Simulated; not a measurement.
# What other settings do to the phonons of TaC (Fm-3m), part 2 of 2

Wanted: the effect of changed and faulty phonon settings on TaC (Fm-3m).

DFT PBEsol, scalar-relativistic, plane waves, norm-conserving pseudopotentials.

So far, highest frequency on the path or at a solved wavevector (cm⁻¹): step 4 (test: first element's mass doubled) 696.

The database entry behind the starting cell differs from later determinations by our own check (0.1 to 0.3 % short, probably kX units), so it need not match the best structure at ambient conditions.

## (5) Test: shifted k mesh

The change under test: shifted k mesh. A shifted mesh samples other points and can lower the symmetry. Against the base run the input also has a 2×2×2 q mesh.

input.yaml reads:

```yaml
crystal:
  lattice:
    - [0.0, 2.219703768, 2.219703768]
    - [2.219703768, 0.0, 2.219703768]
    - [2.219703768, 2.219703768, 0.0]
  atoms:
    - { symbol: Ta, position: [0.0, 0.0, 0.0] }
    - { symbol: C, position: [0.5, 0.5, 0.5] }
kpoints:
  mp_grid: { grid: [16, 16, 16], shift: [0.5, 0.5, 0.5] }
hamiltonian:
  xc: pbesol
  pseudopotentials: { kind: nc }
scf:
  occupations: { method: methfessel_paxton, width: 0.15 }
output:
  eigenvalues: true
phonons:
  method: dfpt
  qmesh: [2, 2, 2]
  temperatures: { t_max: 1000, t_step: 50 }
  qpath:
    path:
      - [[0.0, 0.0, 0.0], [0.5, 0.0, 0.5], [0.625, 0.25, 0.625]]
      - [[0.375, 0.375, 0.75], [0.0, 0.0, 0.0], [0.5, 0.5, 0.5], [0.5, 0.25, 0.75], [0.5, 0.0, 0.5]]
    npoints: 10
```

Run with:

```sh
> dft run input.yaml --threads 4 --pin off --max-ram 7168MiB --backend cpu --events-out ev --progress --plain --runs-dir out
```

Numbers of over 12 decimals in the logs are rounded to 6 here.

What it wrote:

```text
Warning: crystal.symmetry: narrowed to the stabiliser of the k-point mesh — unitary ops 48 → 12; excluded 36 operations that carry a point of the 16×16×16 mesh (shift [0.5, 0.5, 0.5]) off the mesh (the run samples exactly the mesh kpoints.mp_grid names, as under crystal.symmetry.detect: false, and its converged state has the mesh's symmetry, not the crystal's; ε∞, the Born charges and the force constants of a linear  [...]
[...]
Crystal: 2 atoms, lattice volume = 21.873 Å³
Basis set: ecut = 1115.666836 eV, 1837 PW (Γ), exchange–correlation on 72×72×72 points (8 copies of the dense FFT grid, shifted against one another)
Bands: 13, of which v1, the nominal top of the filled ones, is band 9 counted from 1 (8 counted from 0)
Symmetry: 12 space group operations
k-points: 408 of 4096
[...]
SCF iter   1: F=—  HF=-1936.683528 eV  |F-HF|=—  |Δ(HF+E_count)|=         —  Δρ=1.09e-1  dr2=3.64e0  ethr=3.10e-3  ⟨swp⟩=5.7  Hψ=33306  notcnv=0
[...]
SCF iter   9: F=-1935.735157 eV  HF=-1935.735157 eV  |F-HF|=1.59e-12  |Δ(HF+E_count)|=  2.27e-11  S|Δr|=    0.00e0  Δρ=1.92e-7  dr2=2.57e-12  ethr=1.00e-12  ⟨swp⟩=9.5  Hψ=30952  notcnv=0
the search or the solves at the SCF's close seem to have found levels that the self-consistency loop had missed (the run counts 2). By its estimate they hold under 1e-12 electrons; where the run keeps them, the occupations were computed again with them
SCF 1 converged in 9 iterations: F = -1935.735157 eV  dr2 = 2.57e-12
[...]
WARN: eigensolver did not converge in 14 slots of this pass, the one above among them; of largest residual over every band (k=304): 1 band(s) unlocked (lowest unlocked band 12, counted from 0; max residual 4.32e-4 eV among the unlocked bands, 4.32e-4 eV over every band); of lowest unlocked band (k=8): band 12
[...]
SCF converged after 9 iterations
[...]
Free energy (F): -1935.735157 eV
[...]
Internal energy: -1935.732709 eV  (E = F + TS)
E sigma→0 (E₀):  -1935.734545 eV
Entropy (-TS):   -0.002449 eV (-1.224 meV/atom)
Fermi energy:    19.971645 eV
Step filling:    the computed levels leave a gap of 0.0048 eV = 0.0 smearing widths at the electron count; against every level under it full and every level over it empty, smearing changes F+E_penalty+E_count by -1.345 meV and its σ→0 estimate by -0.733 meV
[...]
--- Band table (eV; the first three rows and the last of 408) ---
  k-point 0: bands = [... 5 lower, 18.4029, 18.5542, 18.5542, 19.2934, 19.2934, 19.6092, 20.9041, 20.9041]
  k-point 1: bands = [... 5 lower, 17.8092, 18.0256, 18.2134, 18.7683, 19.4633, 20.0156, 21.4210, 22.0800]
  k-point 2: bands = [... 5 lower, 16.7341, 17.2028, 17.3148, 19.1159, 19.6302, 20.4063, 22.6985, 23.4835]
  k-point 407: bands = [... 5 lower, 11.2688, 14.4753, 14.4918, 22.5114, 22.6650, 23.5904, 25.7620, 29.7153]
[...]
ASR residual: 3.526e-4 → 0.000e0 eV/Å²; symmetrization residual: 8.212e-7 eV/Å²
  The mean over the crystal's operations that its state keeps, some of which do not keep the k mesh, moved the zone centre's force constants by up to 1.394e-2 eV/Å²
  ASR residual per site (eV/Å²): 3.53e-4 8.41e-5
  Γ frequencies (cm⁻¹): 0.00 0.00 0.00 561.68 561.68 561.68
--- Phonons (arbitrary-q DFPT): 4 irreducible q on the 2×2×2 mesh ---
[...]
interpolated dispersion: 62 rows × 6 modes
[...]
```

The job ended after 7.9 min (4 threads of Arm Neoverse N1, shared host; peak memory 4.5 GiB; 31 min of CPU time).

Numbers from this step:

| Property | Result |
| --- | --- |
| sum-rule residual before enforcement | 3.53e-4 eV/Å² |
| highest frequency on the path or at a solved wavevector | 675.6 cm⁻¹ |
| mean frequency | 367.3 cm⁻¹ |
| highest optical mode at the zone centre (no LO-TO term) | 561.7 cm⁻¹ |
| lowest optical zone-centre mode | 561.7 cm⁻¹ |
| lowest mode on the q mesh (acoustic modes at Γ apart) | 83.17 cm⁻¹ |
| edges of the widest gap between branches, on path and mesh | 176.6, 561.7 cm⁻¹ |

Frequencies (cm⁻¹) solved at each irreducible wavevector; negative means imaginary. Frequencies by wavevector, by row:

```csv
q in reciprocal lattice units,star,mode 1,mode 2,mode 3,mode 4,mode 5,mode 6
0 0 0,1,0,0,0,561.7,561.7,561.7
0 0 -0.5,3,83.2,83.2,108.2,628.1,628.1,675.6
0 -0.5 -0.5,3,151,151,176.6,591,591,623
-0.5 -0.5 -0.5,1,83.2,83.2,108.2,628.1,628.1,675.6
```

Patterns of degenerate modes are one choice out of their space. The modes at Γ (shares of kinetic energy by element, %):

```csv
mode,frequency (cm⁻¹),symmetry,Ta %,C %
1,0.0,acoustic,94,6
2,0.0,acoustic,94,6
3,0.0,acoustic,94,6
4,561.7,T1u,6,94
5,561.7,T1u,6,94
6,561.7,T1u,6,94
```

With shifted k mesh the modes at Γ move by up to 1.8 cm⁻¹.

## (6) Test: Gaussian smearing 0.3 eV

The change under test: Gaussian smearing 0.3 eV. Smearing changes how the states near the Fermi level or the gap screen a displacement. Against the base run the input also has a 2×2×2 q mesh.

input.yaml, as its differences from that of step 5:

```diff
@@ -9,3 +9,3 @@
 kpoints:
-  mp_grid: { grid: [16, 16, 16], shift: [0.5, 0.5, 0.5] }
+  mp_grid: { grid: [16, 16, 16] }
 hamiltonian:
@@ -14,3 +14,3 @@
 scf:
-  occupations: { method: methfessel_paxton, width: 0.15 }
+  occupations: { method: gaussian, width: 0.3 }
 output:
```

What it wrote:

```text
[...]
Crystal: 2 atoms, lattice volume = 21.873 Å³
Basis set: ecut = 1115.666836 eV, 1837 PW (Γ), exchange–correlation on 72×72×72 points (8 copies of the dense FFT grid, shifted against one another)
Bands: 13, of which v1, the nominal top of the filled ones, is band 9 counted from 1 (8 counted from 0)
Symmetry: 48 space group operations
k-points: 145 of 4096
[...]
SCF iter   1: F=—  HF=-1936.696314 eV  |F-HF|=—  |Δ(HF+E_count)|=         —  Δρ=1.09e-1  dr2=3.62e0  ethr=3.10e-3  ⟨swp⟩=6.0  Hψ=26426  notcnv=0
[...]
SCF iter   9: F=-1935.753126 eV  HF=-1935.753126 eV  |F-HF|=0.00e0  |Δ(HF+E_count)|=  4.09e-12  Δρ=5.37e-8  dr2=3.10e-13  ethr=1.00e-12  ⟨swp⟩=13.0  Hψ=14919  notcnv=0
SCF 1 converged in 9 iterations: F = -1935.753126 eV  dr2 = 3.10e-13
[...]
SCF converged after 9 iterations
Free energy (F): -1935.753126 eV
[...]
Internal energy: -1935.727846 eV  (E = F + TS)
E sigma→0 (E₀):  -1935.740486 eV
Entropy (-TS):   -0.025280 eV (-12.640 meV/atom)
Fermi energy:    19.954534 eV
[...]
--- Band table (eV; the first three rows and the last of 145) ---
  k-point 0: bands = [... 5 lower, 18.5931, 18.5931, 18.5931, 19.4803, 19.4803, 19.4803, 20.6231, 20.6231, ... 4 higher]
  k-point 1: bands = [... 5 lower, 17.9941, 18.3433, 18.3433, 19.1032, 19.1032, 19.8431, 21.4725, 21.4725, ... 4 higher]
  k-point 2: bands = [... 5 lower, 16.9591, 17.4703, 17.4703, 19.2708, 19.2708, 20.2625, 22.8348, 22.8348, ... 4 higher]
  k-point 144: bands = [... 5 lower, 14.6154, 14.9364, 14.9364, 21.5932, 21.5932, 24.1482, 24.9982, 26.4976, ... 4 higher]
[...]
ASR residual: 1.116e-4 → 0.000e0 eV/Å²; symmetrization residual: 2.597e-7 eV/Å²
  ASR residual per site (eV/Å²): 1.12e-4 2.78e-5
  Γ frequencies (cm⁻¹): 0.00 0.00 0.00 559.80 559.80 559.80
--- Phonons (arbitrary-q DFPT): 3 irreducible q on the 2×2×2 mesh ---
[...]
interpolated dispersion: 62 rows × 6 modes
[...]
```

Run time: 2.6 min. Hardware: 4 threads; peak memory 2.9 GiB; 10 min of CPU time.

Numbers from this step:

```yaml
sum_rule_residual_before_enforcement: 1.12e-4 eV/Å²
highest_frequency_on_the_path_or_at_a_solved_wavevector: 688.9 cm⁻¹
mean_frequency: 374.3 cm⁻¹
highest_optical_mode_at_the_zone_centre_no_lo_to_term: 559.8 cm⁻¹
lowest_optical_zone_centre_mode: 559.8 cm⁻¹
lowest_mode_on_the_q_mesh_acoustic_modes_at_gamma_apart: 93.73 cm⁻¹
edges_of_the_widest_gap_between_branches_on_path_and_mesh: 177.3, 559.8 cm⁻¹
```

Frequencies (cm⁻¹) solved at each irreducible wavevector; negative means imaginary. Frequencies by wavevector, by row:

```csv
q in reciprocal lattice units,star,mode 1,mode 2,mode 3,mode 4,mode 5,mode 6
0 0 0,1,0,0,0,559.8,559.8,559.8
0 0 -0.5,4,93.7,93.7,140.4,632.3,632.3,688.9
0 -0.5 -0.5,3,152.3,152.3,177.3,594.9,594.9,629.1
```

Patterns of degenerate modes are one choice out of their space. Modes at Γ, with each element's share of the kinetic energy:

```csv
mode,frequency (cm⁻¹),symmetry,Ta %,C %
1,0.0,acoustic,94,6
2,0.0,acoustic,94,6
3,0.0,acoustic,94,6
4,559.8,T1u,6,94
5,559.8,T1u,6,94
6,559.8,T1u,6,94
```

With Gaussian smearing 0.3 eV the modes at Γ move by up to 3.6 cm⁻¹.

## (7) Summary of results

```yaml
highest_optical_mode_at_the_zone_centre_no_lo_to_term_base: 563 cm⁻¹
lowest_optical_zone_centre_mode_base: 563 cm⁻¹
highest_optical_mode_at_the_zone_centre_no_lo_to_term_first_element_s_mass_doubled: 555 cm⁻¹
lowest_optical_zone_centre_mode_first_element_s_mass_doubled: 555 cm⁻¹
highest_optical_mode_at_the_zone_centre_no_lo_to_term_shifted_k_mesh: 562 cm⁻¹
lowest_optical_zone_centre_mode_shifted_k_mesh: 562 cm⁻¹
highest_optical_mode_at_the_zone_centre_no_lo_to_term_gaussian_smearing_0p3_ev: 560 cm⁻¹
lowest_optical_zone_centre_mode_gaussian_smearing_0p3_ev: 560 cm⁻¹
```

What this shows: Of the tests that ran, the largest move (8.8 cm⁻¹) comes with first element's mass doubled. With Raman by displacements the run was refused at the start: Raman tensors asked of finite displacements. With first element's mass doubled the modes at Γ move by up to 8.8 cm⁻¹. With shifted k mesh the modes at Γ move by up to 1.8 cm⁻¹. With Gaussian smearing 0.3 eV the modes at Γ move by up to 3.6 cm⁻¹. With no gap, or one that is small against the smearing, the frequencies hang on the k mesh and the smearing, most of all near Kohn anomalies. The phonon runs are without spin polarisation, although the cell has an odd electron count. Spin-orbit coupling is left out, which can matter for the heavy elements here. These are harmonic frequencies at zero temperature: anharmonic shifts, linewidths and thermal expansion are left out.

[Logs are printed without paths, hosts, clocks, repeated set-up lines and the standing remarks that a program may print on its own settings, such as how far it seeks lower states.]

[Hosts, paths, dates, database ids (printed as entryN), source tags and the programs' standing remarks are cut or masked in the printed files.]
